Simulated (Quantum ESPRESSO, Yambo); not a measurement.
Two runs on FeS2 (Marcasite).

The database entry behind the starting cell differs from later determinations by our own check (an axis about 0.6 % short against later determinations), so it need not match the best structure at ambient conditions.

```
Fe S
1.0
     4.44000    0.00000    0.00000
     0.00000    5.39000    0.00000
     0.00000    0.00000    3.37000
Fe S
2 4
Direct
  0.00000 0.00000 0.00000
  0.50000 0.50000 0.50000
  0.20300 0.37500 0.00000
  0.29700 0.87500 0.50000
  0.79700 0.62500 0.00000
  0.70300 0.12500 0.50000
```

The cell and positions come from the Crystallography Open Database and are kept as given unless a step says otherwise.

The first (Yambo, G0W0 on PBE, norm-conserving files, 4×2×4 mesh, 239 bands, screening to 142.9 eV, Godby-Needs plasmon pole) moved the gap on the mesh from 0.83 eV to 0.40 eV.

Question: What gap does the second give (Yambo, G0W0 on PBE, norm-conserving files, 4×2×4 mesh, 545 bands, screening to 217.7 eV, Godby-Needs plasmon pole)?

0.35 eV, that is −0.05 eV from the first. More bands and a higher cutoff deepen the correlation part, unequally for the two edges.

In the G0W0 run levels were corrected at 3 k points alone, so a gap called «on the mesh» is the least over those, and an edge elsewhere would be missed.

The 4×2×4 mesh is coarse for this cell, which bears on the long-range parts of exchange and screening.

Measured cost of this study's runs, whether or not they are used above (PBE, FeS2, 6 atoms, cutoff 82 Ry), all on 16 MPI ranks of Arm Neoverse V1, shared host:

| program | run | k-mesh | bands | wall time |
| --- | --- | --- | --- | --- |
| Quantum ESPRESSO's pw.x | SCF | 6×4×6 | – | 31 s |
| Quantum ESPRESSO's pw.x | states at fixed density | 4×2×4 | 545 | 4.3 min |

Each time is that of one step. Some steps read the files of earlier runs, which need not all be listed here.

[Paths, hosts, dates, memory and timing lines, banners, echoed tables and standing remarks are left out of the program output.]

[Logs are printed without paths, hosts, clocks, repeated set-up lines and the standing remarks that a program may print on its own settings, such as how far it seeks lower states.]

[Runs of the session that timed out or met a known fault of the program may be left out.]

[Hosts, paths, dates, database ids (printed as entryN), source tags and the programs' standing remarks are cut or masked in the printed files.]

[This study's Quantum ESPRESSO runs used version 7.5.]
